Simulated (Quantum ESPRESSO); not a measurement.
# Be2C (Fm-3m): a volume series of phonon spectra, part 2 of 10

Aim: how the vibrations of Be2C shift with volume, and the expansion that follows.

Experimental results on record:
- heat capacity C_P per formula unit 43.3 J/mol/K near room temperature (given in “High-Throughput Prediction of Finite-Temperature Properties using the Quasi-Harmonic Approximation”, 2016, arXiv:1603.06924)

Quantum ESPRESSO 7.5; DFT LDA, scalar-relativistic, plane waves, GBRV ultrasoft pseudopotentials.

So far. Step 2 (A first coarse run): The start is under -8.5 GPa at this level and looks like an insulator or semiconductor on this mesh.

The database entry behind the starting cell differs from later determinations by our own check (0.1 to 0.3 % short, probably kX units), so it need not match the best structure at ambient conditions.

## (3) Finding the static equilibrium

Phonons are second derivatives about a minimum, so cell and atoms are relaxed first, inside the symmetry of the start.

relax.in reads:

```
&CONTROL
  calculation   = 'vc-relax'
  prefix        = 'x'
  outdir        = './tmp'
  pseudo_dir    = './pseudo'
  tprnfor       = .true.
  tstress       = .true.
  forc_conv_thr = 2.0d-05
  etot_conv_thr = 1.0d-07
  nstep         = 40
/
&SYSTEM
  ibrav       = 0
  nat         = 3
  ntyp        = 2
  ecutwfc     = 45.0
  ecutrho     = 270.0
  occupations = 'fixed'
  nbnd        = 8
/
&ELECTRONS
  conv_thr         = 1.0d-11
  mixing_beta      = 0.7
  electron_maxstep = 100
/
&IONS
/
&CELL
  press_conv_thr = 0.1
/
ATOMIC_SPECIES
 Be      9.0122  Be.upf
 C      12.0110  C.upf
CELL_PARAMETERS angstrom
     0.000000000    2.165000000    2.165000000
     2.165000000    0.000000000    2.165000000
     2.165000000    2.165000000    0.000000000
ATOMIC_POSITIONS crystal
 Be     0.250000000   0.250000000   0.250000000
 Be     0.750000000   0.750000000   0.750000000
 C      0.000000000   0.000000000   0.000000000
K_POINTS automatic
 6 6 6 0 0 0
```

On the command line:

```
$ OMP_NUM_THREADS=1 mpirun -n 8 pw.x -nk 8 -in relax.in > relax.out
```

The log of the run:

```text
[banner, memory and clock lines left out]
Program PWSCF v.7.5

     Message from routine setup:
     using ibrav=0 with symmetry is DISCOURAGED, use correct ibrav instead

     G-vector sticks info

     bravais-lattice index     =            0
     lattice parameter (alat)  =       5.7859  a.u.
     unit-cell volume          =     136.9621 (a.u.)^3
     number of atoms/cell      =            3
     number of atomic types    =            2
     number of electrons       =        12.00
     number of Kohn-Sham states=            8
     kinetic-energy cutoff     =      45.0000  Ry
     charge density cutoff     =     270.0000  Ry
     scf convergence threshold =      1.0E-11
     mixing beta               =       0.7000
     number of iterations used =            8  plain     mixing
     energy convergence thresh.=      1.0E-07
     force convergence thresh. =      2.0E-05
     press convergence thresh. =      1.0E-01
     Exchange-correlation= SLA  PZ   NOGX NOGC
                           (   1   1   0   0   0   0   0)
     nstep                     =           40

     celldm(1)=   5.785911  celldm(2)=   0.000000  celldm(3)=   0.000000
     celldm(4)=   0.000000  celldm(5)=   0.000000  celldm(6)=   0.000000

     crystal axes: (cart. coord. in units of alat)
               a(1) = (   0.000000   0.707107   0.707107 )
               a(2) = (   0.707107   0.000000   0.707107 )
               a(3) = (   0.707107   0.707107   0.000000 )

     reciprocal axes: (cart. coord. in units 2 pi/alat)
               b(1) = ( -0.707107  0.707107  0.707107 )
               b(2) = (  0.707107 -0.707107  0.707107 )
               b(3) = (  0.707107  0.707107 -0.707107 )

     PseudoPot. # 1 for Be read from file:
     ./pseudo/Be.upf
     Pseudo is Ultrasoft, Zval =  4.0
     Using radial grid of  769 points,  6 beta functions with:
                l(1) =   0
                l(2) =   0
                l(3) =   0
                l(4) =   1
                l(5) =   1
                l(6) =   2
     Q(r) pseudized with 10 coefficients,  rinner =    1.000   1.000   1.000
                                                       1.000   1.000

     PseudoPot. # 2 for C  read from file:
     ./pseudo/C.upf
     Pseudo is Ultrasoft + core correction, Zval =  4.0
     Using radial grid of  721 points,  4 beta functions with:
                l(1) =   0
                l(2) =   0
                l(3) =   1
                l(4) =   1
     Q(r) pseudized with  8 coefficients,  rinner =    1.100   1.100   1.100

     atomic species   valence    mass     pseudopotential
     Be                4.00     9.01220     Be( 1.00)
     C                 4.00    12.01100     C ( 1.00)

     48 Sym. Ops., with inversion, found

   Cartesian axes

     site n.     atom                  positions (alat units)
         1        Be     tau(   1) = (   0.3535534   0.3535534   0.3535534  )
         2        Be     tau(   2) = (   1.0606602   1.0606602   1.0606602  )
         3        C      tau(   3) = (   0.0000000   0.0000000   0.0000000  )

     number of k points=    16
                       cart. coord. in units 2pi/alat
        k(    1) = (   0.0000000   0.0000000   0.0000000), wk =   0.0092593
        k(    2) = (   0.1178511   0.1178511  -0.1178511), wk =   0.0740741
        k(    3) = (   0.2357023   0.2357023  -0.2357023), wk =   0.0740741
        k(    4) = (  -0.3535534  -0.3535534   0.3535534), wk =   0.0370370
        k(    5) = (   0.2357023   0.0000000  -0.0000000), wk =   0.0555556
        k(    6) = (   0.3535534   0.1178511  -0.1178511), wk =   0.2222222
        k(    7) = (  -0.2357023  -0.4714045   0.4714045), wk =   0.2222222
        k(    8) = (  -0.1178511  -0.3535534   0.3535534), wk =   0.2222222
        k(    9) = (   0.0000000  -0.2357023   0.2357023), wk =   0.1111111
        k(   10) = (   0.4714045   0.0000000  -0.0000000), wk =   0.0555556
        k(   11) = (  -0.1178511  -0.5892557   0.5892557), wk =   0.2222222
        k(   12) = (  -0.0000000  -0.4714045   0.4714045), wk =   0.1111111
        k(   13) = (  -0.7071068   0.0000000   0.0000000), wk =   0.0277778
        k(   14) = (  -0.2357023  -0.4714045   0.7071068), wk =   0.2222222
        k(   15) = (  -0.1178511  -0.3535534   0.5892557), wk =   0.2222222
        k(   16) = (  -0.7071068   0.2357023   0.0000000), wk =   0.1111111

     Dense  grid:    10177 G-vectors     FFT dimensions: (  32,  32,  32)

     Smooth grid:     5601 G-vectors     FFT dimensions: (  25,  25,  25)

     Initial potential from superposition of free atoms

     starting charge      11.9997, renormalised to      12.0000
     Starting wfcs are   14 randomized atomic wfcs

     per-process dynamical memory:    17.3 Mb

     Self-consistent Calculation

     iteration #  1     ecut=    45.00 Ry     beta= 0.70
     Davidson diagonalization with overlap
     ethr =  1.00E-02,  avg # of iterations =  2.0

     total energy              =     -67.48032450 Ry
     estimated scf accuracy    <       0.27171202 Ry

     iteration #  2     ecut=    45.00 Ry     beta= 0.70
     Davidson diagonalization with overlap
     ethr =  2.26E-03,  avg # of iterations =  2.2

     total energy              =     -67.56458325 Ry
     estimated scf accuracy    <       0.10993990 Ry

     iteration #  3     ecut=    45.00 Ry     beta= 0.70
     Davidson diagonalization with overlap
     ethr =  9.16E-04,  avg # of iterations =  2.0

     total energy              =     -67.58037847 Ry
     estimated scf accuracy    <       0.00156631 Ry

     iteration #  4     ecut=    45.00 Ry     beta= 0.70
     Davidson diagonalization with overlap
     ethr =  1.31E-05,  avg # of iterations =  4.4

     total energy              =     -67.58097978 Ry
     estimated scf accuracy    <       0.00099130 Ry

     iteration #  5     ecut=    45.00 Ry     beta= 0.70
     Davidson diagonalization with overlap
     ethr =  8.26E-06,  avg # of iterations =  2.0

     total energy              =     -67.58109545 Ry
     estimated scf accuracy    <       0.00002742 Ry

     iteration #  6     ecut=    45.00 Ry     beta= 0.70
     Davidson diagonalization with overlap
     ethr =  2.28E-07,  avg # of iterations =  3.4

     total energy              =     -67.58110960 Ry
     estimated scf accuracy    <       0.00002401 Ry

     iteration #  7     ecut=    45.00 Ry     beta= 0.70
     Davidson diagonalization with overlap
     ethr =  2.00E-07,  avg # of iterations =  2.0

     total energy              =     -67.58111318 Ry
     estimated scf accuracy    <       0.00000028 Ry

     iteration #  8     ecut=    45.00 Ry     beta= 0.70
     Davidson diagonalization with overlap
[...]
a(1) = (   0.000000   0.697206   0.697206 )
               a(2) = (   0.697206   0.000000   0.697206 )
               a(3) = (   0.697206   0.697206   0.000000 )

     reciprocal axes: (cart. coord. in units 2 pi/alat)
               b(1) = ( -0.717148  0.717148  0.717148 )
               b(2) = (  0.717148 -0.717148  0.717148 )
               b(3) = (  0.717148  0.717148 -0.717148 )

     PseudoPot. # 1 for Be read from file:
     ./pseudo/Be.upf
     Pseudo is Ultrasoft, Zval =  4.0
     Using radial grid of  769 points,  6 beta functions with:
                l(1) =   0
                l(2) =   0
                l(3) =   0
                l(4) =   1
                l(5) =   1
                l(6) =   2
     Q(r) pseudized with 10 coefficients,  rinner =    1.000   1.000   1.000
                                                       1.000   1.000

     PseudoPot. # 2 for C  read from file:
     ./pseudo/C.upf
     Pseudo is Ultrasoft + core correction, Zval =  4.0
     Using radial grid of  721 points,  4 beta functions with:
                l(1) =   0
                l(2) =   0
                l(3) =   1
                l(4) =   1
     Q(r) pseudized with  8 coefficients,  rinner =    1.100   1.100   1.100

     atomic species   valence    mass     pseudopotential
     Be                4.00     9.01220     Be( 1.00)
     C                 4.00    12.01100     C ( 1.00)

     48 Sym. Ops., with inversion, found

   Cartesian axes

     site n.     atom                  positions (alat units)
         1        Be     tau(   1) = (   0.3486031   0.3486031   0.3486031  )
         2        Be     tau(   2) = (   1.0458094   1.0458094   1.0458094  )
         3        C      tau(   3) = (   0.0000000   0.0000000  -0.0000000  )

     number of k points=    16
                       cart. coord. in units 2pi/alat
[...]
k(    9) = (  -0.0000000  -0.2390493   0.2390493), wk =   0.1111111
        k(   10) = (   0.4780986  -0.0000000   0.0000000), wk =   0.0555556
        k(   11) = (  -0.1195247  -0.5976233   0.5976233), wk =   0.2222222
        k(   12) = (  -0.0000000  -0.4780986   0.4780986), wk =   0.1111111
        k(   13) = (  -0.7171479   0.0000000   0.0000000), wk =   0.0277778
        k(   14) = (  -0.2390493  -0.4780986   0.7171479), wk =   0.2222222
        k(   15) = (  -0.1195247  -0.3585740   0.5976233), wk =   0.2222222
        k(   16) = (  -0.7171479   0.2390493   0.0000000), wk =   0.1111111

     Dense  grid:     9841 G-vectors     FFT dimensions: (  30,  30,  30)

     Smooth grid:     5329 G-vectors     FFT dimensions: (  25,  25,  25)

     Initial potential from superposition of free atoms

     starting charge      11.9997, renormalised to      12.0000
     Starting wfcs are   14 randomized atomic wfcs

     per-process dynamical memory:    18.2 Mb

     Self-consistent Calculation

[...]
total energy              =     -67.58273651 Ry
[...]
iteration #  6     ecut=    45.00 Ry     beta= 0.70
     Davidson diagonalization with overlap
     ethr =  4.14E-08,  avg # of iterations =  4.1

     total energy              =     -67.58273970 Ry
     estimated scf accuracy    <       0.00000361 Ry

     iteration #  7     ecut=    45.00 Ry     beta= 0.70
     Davidson diagonalization with overlap
     ethr =  3.01E-08,  avg # of iterations =  2.3

     total energy              =     -67.58274057 Ry
     estimated scf accuracy    <       0.00000004 Ry

     iteration #  8     ecut=    45.00 Ry     beta= 0.70
     Davidson diagonalization with overlap
     ethr =  3.64E-10,  avg # of iterations =  2.0

     total energy              =     -67.58274058 Ry
     estimated scf accuracy    <          7.6E-09 Ry

     iteration #  9     ecut=    45.00 Ry     beta= 0.70
     Davidson diagonalization with overlap
     ethr =  6.36E-11,  avg # of iterations =  2.1

     total energy              =     -67.58274058 Ry
     estimated scf accuracy    <          7.6E-10 Ry

     iteration # 10     ecut=    45.00 Ry     beta= 0.70
     Davidson diagonalization with overlap
     ethr =  6.34E-12,  avg # of iterations =  2.4

     total energy              =     -67.58274058 Ry
     estimated scf accuracy    <          9.0E-13 Ry

     iteration # 11     ecut=    45.00 Ry     beta= 0.70
     Davidson diagonalization with overlap
     ethr =  1.00E-13,  avg # of iterations =  3.8

     total energy              =     -67.58274058 Ry
     estimated scf accuracy    <          8.3E-12 Ry

     iteration # 12     ecut=    45.00 Ry     beta= 0.70
     Davidson diagonalization with overlap
     ethr =  1.00E-13,  avg # of iterations =  1.8

     total energy              =     -67.58274058 Ry
     estimated scf accuracy    <          4.1E-13 Ry

     iteration # 13     ecut=    45.00 Ry     beta= 0.70
     Davidson diagonalization with overlap
     ethr =  1.00E-13,  avg # of iterations =  1.0

     End of self-consistent calculation

          k = 0.0000 0.0000 0.0000 (   645 PWs)   bands (ev):

[...]
k = 0.1195 0.1195-0.1195 (   661 PWs)   bands (ev):

[...]
k = 0.2390 0.2390-0.2390 (   658 PWs)   bands (ev):

[...]
k =-0.3586-0.3586 0.3586 (   652 PWs)   bands (ev):

[...]
k = 0.2390-0.0000 0.0000 (   665 PWs)   bands (ev):

[...]
k = 0.3586 0.1195-0.1195 (   664 PWs)   bands (ev):

[...]
k =-0.2390-0.4781 0.4781 (   672 PWs)   bands (ev):

[...]
k =-0.1195-0.3586 0.3586 (   672 PWs)   bands (ev):

[...]
k =-0.0000-0.2390 0.2390 (   662 PWs)   bands (ev):

   -87.3844 -87.3526  -3.6454   5.7885   7.0756   9.4820  16.1758  16.4632

          k = 0.4781-0.0000 0.0000 (   680 PWs)   bands (ev):

   -87.3802 -87.3564  -2.5879   5.6122   6.1775   6.1775  12.8683  15.9114

          k =-0.1195-0.5976 0.5976 (   674 PWs)   bands (ev):

   -87.3751 -87.3613  -1.4312   3.6979   4.9421   5.9513  13.1577  17.3792

          k =-0.0000-0.4781 0.4781 (   680 PWs)   bands (ev):

   -87.3682 -87.3682  -1.1178   2.8295   4.3442   6.7499  14.4613  20.6008

          k =-0.7171 0.0000 0.0000 (   692 PWs)   bands (ev):

   -87.3761 -87.3602  -1.1330   3.5008   5.4212   5.4212  11.5422  16.4560

          k =-0.2390-0.4781 0.7171 (   670 PWs)   bands (ev):

   -87.3762 -87.3603  -2.0911   3.8796   5.4520   6.8724  15.4105  17.6229

          k =-0.1195-0.3586 0.5976 (   672 PWs)   bands (ev):

   -87.3682 -87.3682  -1.1103   2.6065   5.2169   5.9009  15.8087  17.7888

          k =-0.7171 0.2390 0.0000 (   674 PWs)   bands (ev):

   -87.3721 -87.3642  -0.8652   3.8911   4.1685   4.8283  14.4516  18.2399

     highest occupied, lowest unoccupied level (ev):    10.3405   11.5422

!    total energy              =     -67.58274058 Ry
     estimated scf accuracy    <          3.9E-15 Ry

     The total energy is the sum of the following terms:
     one-electron contribution =     -26.34038312 Ry
     hartree contribution      =      10.23449436 Ry
     xc contribution           =     -13.51567756 Ry
     ewald contribution        =     -37.96117425 Ry

     convergence has been achieved in  13 iterations

     Forces acting on atoms (cartesian axes, Ry/au):

     atom    1 type  1   force =     0.00000000   -0.00000000   -0.00000000
     atom    2 type  1   force =    -0.00000000   -0.00000000    0.00000000
     atom    3 type  2   force =    -0.00000000   -0.00000000    0.00000000

     Total force =     0.000000     Total SCF correction =     0.000000

     Computing stress (Cartesian axis) and pressure

          total   stress  (Ry/bohr**3)                   (kbar)     P=       -0.57
  -0.00000388   0.00000000   0.00000000           -0.57        0.00        0.00
   0.00000000  -0.00000388   0.00000000            0.00       -0.57        0.00
   0.00000000   0.00000000  -0.00000388            0.00        0.00       -0.57

     XML data file, charge density, pseudopotentials, collected wavefunctions
```

Elapsed: 3 s, on 8 MPI ranks of Arm Neoverse V1, shared host; 23 s of CPU time.

Relaxation path:

```
step  energy less that of the first step (eV)  largest force (eV/Å)  volume (Å³)
   1                                   0.0000                0.0000        20.30
   2                                  -0.0231                0.0000        19.42
   3                                  -0.0231                0.0000        19.46
   4                                  -0.0231                0.0000        19.46
   5                                  -0.0221                0.0000        19.46
```

```
conventional cell, symmetrised  before  after  change
                         a (Å)   4.330  4.269  -1.4 %
                         b (Å)   4.330  4.269  -1.4 %
                         c (Å)   4.330  4.269  -1.4 %
              volume (Å³/atom)    6.77   6.49  -4.1 %
```

Final coordinates:

```xyz
3
Lattice="0.0000 2.1347 2.1347 2.1347 0.0000 2.1347 2.1347 2.1347 0.0000" Properties=species:S:1:pos:R:3 pbc="T T T"
Be    1.0673    1.0673    1.0673
Be    3.2020    3.2020    3.2020
C     0.0000    0.0000    0.0000
```

A gap read on the k-mesh alone can miss the band edges.

This step gave:

* volume per atom: 6.485 Å³
* pressure: -0.05700 GPa
* gap on the k-mesh: 1.202 eV

After the last step pw.x solved the final cell once more on a basis chosen for it, which moves the energy without moving the atoms.

[end of part 2 of 10]

[Logs are printed without paths, hosts, clocks, repeated set-up lines and the standing remarks that a program may print on its own settings, such as how far it seeks lower states.]

[Hosts, paths, dates, database ids (printed as entryN), source tags and the programs' standing remarks are cut or masked in the printed files.]

[A step with changed settings may run another functional than the one named; its input shows which.]

[Of the runs on displaced cells, only some may be shown.]
